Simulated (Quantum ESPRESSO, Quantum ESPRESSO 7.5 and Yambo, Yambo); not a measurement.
**CdTe (F-43m): G0W0 with Yambo, start to end**

Aim: the G0W0 gap of CdTe (F-43m) on PBE, step by step.

Calculated with Quantum ESPRESSO 7.5 and Yambo 5.3.0; PBE and many-body steps on it, plane waves.

**What was measured.**

- Gap 1.32 ± 0.02 eV: direct optical gap from Tauc analysis, 2.5 h deposition; UV-vis diffuse reflectance; film (electrodeposited 2.5 h on FTO, nearly stoichiometric) (“Electrodeposition of CdTe Thin Films for Solar Energy Water Splitting”, 2020, pmc:7177234).

- Gap 1.592 eV: near-band-edge L1 bound-exciton energy extrapolated to 0 K (Varshni), slightly below the true gap; temperature-dependent photoluminescence; 0 K; bulk crystal (vertical Bridgman single crystal) (“Photoluminescence characteristics of Cd1-xMnxTe single crystals grown by the vertical Bridgman method”, 2012, pmc:3275455).

- Gap 1.48 ± 0.02 eV: direct optical gap from Tauc analysis, 1.5 h deposition; UV-vis diffuse reflectance; film (electrodeposited 1.5 h on FTO, Te-rich) (“Electrodeposition of CdTe Thin Films for Solar Energy Water Splitting”, 2020, pmc:7177234).

This is a report of a sequence of runs, with most program output left out.

## Step 1: The starting structure

The structure is cubic, space group F-43m (No. 216). The conventional cell has a = 6.480 Å, b = 6.480 Å, c = 6.480 Å, α = 90.00°, β = 90.00°, γ = 90.00°. Nearest to Cd lie 4 Te at 2.81 Å. Nearest to Te lie 4 Cd at 2.81 Å. Farther neighbours and most contacts between anions are not listed.

The cell and positions come from the Crystallography Open Database and are kept as given unless a step says otherwise. Spin-orbit coupling is left out unless a step names it.

## Step 2: Ground state

This step: Quantum ESPRESSO 7.5; DFT, PBE, plane waves, norm-conserving pseudopotentials.

The ground-state density comes first.

File pw.in:

```
&control
  calculation = 'scf'
  prefix = 'x'
  outdir = 'o'
  pseudo_dir = 'pseudo'
/
&system
  ibrav = 0
  nat = 2
  ntyp = 2
  ecutwfc = 94.0
  nbnd = 27
  force_symmorphic = .true.
/
&electrons
  conv_thr = 1e-10
  electron_maxstep = 80
  mixing_beta = 0.5
/
ATOMIC_SPECIES
  Cd 112.41 Cd.upf
  Te 127.6 Te.upf
CELL_PARAMETERS angstrom
  0.0000000000 3.2400000000 3.2400000000
  3.2400000000 0.0000000000 3.2400000000
  3.2400000000 3.2400000000 0.0000000000
ATOMIC_POSITIONS crystal
  Cd 0.0000000000 0.0000000000 0.0000000000
  Te 0.2500000000 0.2500000000 0.2500000000
K_POINTS automatic
  6 6 6 0 0 0
```

Command:

```bash
> OMP_NUM_THREADS=1 mpirun -n 4 pw.x -nk 4 -in pw.in > pw.out
```

Wall time 18 s (4 MPI ranks of Arm Neoverse V1, shared host); peak memory 0.39 GiB; 73 s of CPU time.

This step gave:

```yaml
total_energy: -12404.6757 eV
gap: 0.7705 eV
k_of_the_valence_top: 0, 0, 0
k_of_the_conduction_bottom: 0, 0, 0
least_direct_gap: 0.7705 eV
```

The gap is direct, at Γ.

## Step 3: Bands along the symmetry lines

The cheap functional maps the bands first; the places of the edges decide which points the dearer methods must see.

File pw.in:

```
&control
  calculation = 'bands'
  prefix = 'x'
  outdir = 'o'
  pseudo_dir = 'pseudo'
/
&system
  ibrav = 0
  nat = 2
  ntyp = 2
  ecutwfc = 94.0
  nbnd = 28
  force_symmorphic = .true.
/
&electrons
  conv_thr = 1e-9
  electron_maxstep = 80
  diago_full_acc = .true.
  diago_thr_init = 5e-6
/
ATOMIC_SPECIES
  Cd 112.41 Cd.upf
  Te 127.6 Te.upf
CELL_PARAMETERS angstrom
  0.0000000000 3.2400000000 3.2400000000
  3.2400000000 0.0000000000 3.2400000000
  3.2400000000 3.2400000000 0.0000000000
ATOMIC_POSITIONS crystal
  Cd 0.0000000000 0.0000000000 0.0000000000
  Te 0.2500000000 0.2500000000 0.2500000000
K_POINTS crystal
  50
  0.00000000 0.00000000 0.00000000 1
  -0.06250000 -0.06250000 0.00000000 1
  -0.12500000 -0.12500000 0.00000000 1
  -0.18750000 -0.18750000 0.00000000 1
  -0.25000000 -0.25000000 0.00000000 1
  -0.31250000 -0.31250000 0.00000000 1
  -0.37500000 -0.37500000 0.00000000 1
  -0.43750000 -0.43750000 0.00000000 1
  -0.50000000 -0.50000000 0.00000000 1
  -0.48437500 -0.48437500 0.03125000 1
  -0.46875000 -0.46875000 0.06250000 1
  -0.45312500 -0.45312500 0.09375000 1
  -0.43750000 -0.43750000 0.12500000 1
  -0.42187500 -0.42187500 0.15625000 1
  -0.40625000 -0.40625000 0.18750000 1
  -0.39062500 -0.39062500 0.21875000 1
  -0.37500000 -0.37500000 0.25000000 1
  -0.37500000 0.00000000 0.37500000 1
  -0.32812500 0.00000000 0.32812500 1
  -0.28125000 0.00000000 0.28125000 1
  -0.23437500 0.00000000 0.23437500 1
  -0.18750000 0.00000000 0.18750000 1
  -0.14062500 0.00000000 0.14062500 1
  -0.09375000 0.00000000 0.09375000 1
  -0.04687500 0.00000000 0.04687500 1
  0.00000000 0.00000000 0.00000000 1
  0.00000000 0.00000000 0.06250000 1
  0.00000000 0.00000000 0.12500000 1
  0.00000000 0.00000000 0.18750000 1
  0.00000000 0.00000000 0.25000000 1
  0.00000000 0.00000000 0.31250000 1
  0.00000000 0.00000000 0.37500000 1
  0.00000000 0.00000000 0.43750000 1
  0.00000000 0.00000000 0.50000000 1
  -0.06250000 -0.03125000 0.46875000 1
  -0.12500000 -0.06250000 0.43750000 1
  -0.18750000 -0.09375000 0.40625000 1
  -0.25000000 -0.12500000 0.37500000 1
  -0.31250000 -0.15625000 0.34375000 1
  -0.37500000 -0.18750000 0.31250000 1
  -0.43750000 -0.21875000 0.28125000 1
  -0.50000000 -0.25000000 0.25000000 1
  -0.50000000 -0.28125000 0.21875000 1
  -0.50000000 -0.31250000 0.18750000 1
  -0.50000000 -0.34375000 0.15625000 1
  -0.50000000 -0.37500000 0.12500000 1
  -0.50000000 -0.40625000 0.09375000 1
  -0.50000000 -0.43750000 0.06250000 1
  -0.50000000 -0.46875000 0.03125000 1
  -0.50000000 -0.50000000 0.00000000 1
```

Elapsed: 14 s, on 4 MPI ranks; peak memory 0.31 GiB; 55 s of CPU time.

This step gave:

* gap: 0.7705 eV
* k of the valence top: 0, 0, 0
* k of the conduction bottom: 0, 0, 0
* least direct gap: 0.7705 eV

The gap is 0.770 eV, as in the run before at this level.

The electronic bands at the labelled points (eV, zero at the top of the highest filled band):

```
    point  band 19  band 20  band 21  band 22  band 23  band 24  band 25  band 26
        Γ    -8.02     0.00     0.00     0.00     0.77     4.62     4.62     4.62
  halfway    -7.99    -2.66    -1.08    -1.08     2.95     3.34     6.49     6.49
        X    -7.53    -4.30    -1.86    -1.86     2.62     2.68     8.83     9.15
  halfway    -7.51    -4.27    -2.15    -1.78     2.72     3.25     8.10     8.50
        U    -7.48    -4.20    -2.55    -1.54     2.91     4.53     7.36     7.48
jump to K    -7.48    -4.20    -2.55    -1.54     2.91     4.53     7.36     7.48
  halfway    -7.96    -3.01    -1.49    -0.45     2.83     4.89     5.33     5.45
        Γ    -8.02     0.00     0.00     0.00     0.77     4.62     4.62     4.62
  halfway    -8.02    -2.72    -0.43    -0.43     1.99     5.17     5.17     5.37
        L    -7.67    -4.42    -0.77    -0.77     1.82     5.21     5.21     7.07
  halfway    -7.57    -4.23    -2.06    -1.26     3.24     4.61     5.99     7.21
        W    -7.45    -4.18    -2.32    -2.19     4.26     4.69     5.57     6.32
  halfway    -7.49    -4.24    -2.10    -2.04     3.32     3.32     7.47     7.56
        X    -7.53    -4.30    -1.86    -1.86     2.62     2.68     8.83     9.15
```

## Step 4: Empty states on the mesh, 4×4×4 mesh, 305 bands

The sums over transitions need many empty states on a uniform mesh; this step solves for them.

File pw.in:

```
&control
  calculation = 'nscf'
  prefix = 'x'
  outdir = 'o'
  pseudo_dir = 'pseudo'
/
&system
  ibrav = 0
  nat = 2
  ntyp = 2
  ecutwfc = 94.0
  nbnd = 305
  force_symmorphic = .true.
/
&electrons
  conv_thr = 1e-9
  electron_maxstep = 80
  diago_full_acc = .true.
  diago_thr_init = 5e-6
/
ATOMIC_SPECIES
  Cd 112.41 Cd.upf
  Te 127.6 Te.upf
CELL_PARAMETERS angstrom
  0.0000000000 3.2400000000 3.2400000000
  3.2400000000 0.0000000000 3.2400000000
  3.2400000000 3.2400000000 0.0000000000
ATOMIC_POSITIONS crystal
  Cd 0.0000000000 0.0000000000 0.0000000000
  Te 0.2500000000 0.2500000000 0.2500000000
K_POINTS automatic
  4 4 4 0 0 0
```

Run time: 68 s. Hardware: 4 MPI ranks; peak memory 0.96 GiB; 4.6 min of CPU time.

This step gave:

```yaml
gap: 0.7705 eV
k_of_the_valence_top: 0, 0, 0
k_of_the_conduction_bottom: 0, 0, 0
least_direct_gap: 0.7705 eV
k_points_computed: 8
lowest_point_of_the_top_converged_band_above_the_valence_top: 137.2128 eV
```

On this mesh the gap is 0.770 eV.

## Step 5: Conversion and set-up

This step: Yambo 5.3.0; conversion and set-up on PBE, plane waves, norm-conserving pseudopotentials.

The states are converted to the many-body program's format and the q mesh is built.

Command:

```bash
> (cd o/x.save; p2y > p2y.log; mv SAVE ../..); yambo > setup.log
```

## Step 6: Screening and self-energy, 4×4×4 mesh, 305 bands, screening to 210.9 eV

Now the one-shot GW correction: screening in the RPA, then the self-energy of the levels asked for.

This step: G0W0 on PBE, plane waves, norm-conserving pseudopotentials.

File gw1.in:

```
HF_and_locXC
gw0
dyson
ppa
em1d
rim_cut
RandQpts= 1000000
RandGvec= 1 RL
EXXRLvcs= 94 Ry
VXCRLvcs= 376 Ry
Chimod= "HARTREE"
% BndsRnXp
 1 | 305 |
%
NGsBlkXp= 15.5 Ry
% LongDrXp
 1 | 1 | 1 |
%
% GbndRnge
 1 | 305 |
%
DysSolver= "n"
ExtendOut
PPAPntXp= 27.21138 eV
% QPkrange
 1 | 1 | 21 | 24 |
%
```

Command:

```bash
> OMP_NUM_THREADS=1 mpirun -n 4 yambo -F gw1.in -J gw1 -C gw1 > gw1.log
```

Numbers from this step:

| Item | Value |
| --- | --- |
| G0W0 gap on the points computed | 1.560 eV |
| starting gap on the mesh | 0.7705 eV |
| k of the valence top | 0, 0, 0 |
| k of the conduction bottom | 0, 0, 0 |
| least direct G0W0 gap on the computed points | 1.560 eV |
| Z at the valence top | 0.7976 |
| Z at the conduction bottom | 0.8095 |

The gap on the mesh goes from 0.77 eV to 1.56 eV, a correction of +0.79 eV.

Limits: finite bands, cutoff and mesh; no spin-orbit coupling; coarse k mesh. v1 is the top filled band, c1 the lowest empty one. Levels before and after the correction, in eV, zero at the valence-band top of each column:

```csv
,conduction bottom,valence top
Kohn-Sham,0.77,0.00
G0W0,1.56,0.00
```

```
             level  energy (eV)
Kohn-Sham  Γ v2-v1        0.000
Kohn-Sham     Γ c1        0.770
Kohn-Sham     Γ c2        4.620
     G0W0  Γ v2-v1        0.000
     G0W0     Γ c1        1.560
     G0W0     Γ c2        5.365
```

## Step 7: Where the time went

Times are wall times on the hardware named with each run, good to a factor of about two.

```
                          step    time  memory (GiB)
                  ground state    18 s          0.39
bands along the symmetry lines    14 s          0.31
      empty states on the mesh    68 s          0.96
```

## Step 8: Results

| Item | Value |
| --- | --- |
| PBE gap | 0.77 eV, direct |
| G0W0 gap on the mesh | 1.56 eV |
| GW settings | 4×4×4 mesh, 305 bands, screening to 210.9 eV, Godby-Needs plasmon pole |
| known limits | not at the basis limit; no spin-orbit coupling; coarse k mesh |

**Reading.** G0W0 moves the gap on the mesh from 0.77 eV to 1.56 eV (+0.79 eV), with Z of 0.80 and 0.81 at the edges. Only 1 of the mesh's irreducible points was corrected, so a valley elsewhere could overtake. The dearest step here is «screening and self-energy». Against experiment, by G0W0@PBE: the direct gap of 1.56 eV lies +0.24 eV from the measured 1.32 ± 0.02 eV (direct, 2020); the direct gap of 1.56 eV lies −0.03 eV from the measured 1.592 eV (exciton, 0 K, 2012); the direct gap of 1.56 eV lies +0.08 eV from the measured 1.48 ± 0.02 eV (direct, 2020). An exciton line or allowed optical edge lies below the quasiparticle gap by the binding energy; a forbidden edge can push the onset above it. The calculation has static nuclei and no excitons; a measured gap holds zero-point and thermal motion, which mostly lowers it. With atoms this heavy the missing spin-orbit coupling can matter too. Bands and cutoff are finite, so the gap is not at the basis limit. The miss can reach some tenths of an eV and take either sign; the mesh is an error of its own. In the G0W0 run levels were corrected at 1 k point alone, so a gap called «on the mesh» is the least over those, and an edge elsewhere would be missed. The 4×4×4 mesh is coarse for this cell, which bears on the long-range parts of exchange and screening.

[Paths, hosts, dates, memory and timing lines, banners, echoed tables and standing remarks are left out of the program output.]

[Logs are printed without paths, hosts, clocks, repeated set-up lines and the standing remarks that a program may print on its own settings, such as how far it seeks lower states.]

[Runs of the session that timed out or met a known fault of the program may be left out.]

[Hosts, paths, dates, database ids (printed as entryN), source tags and the programs' standing remarks are cut or masked in the printed files.]
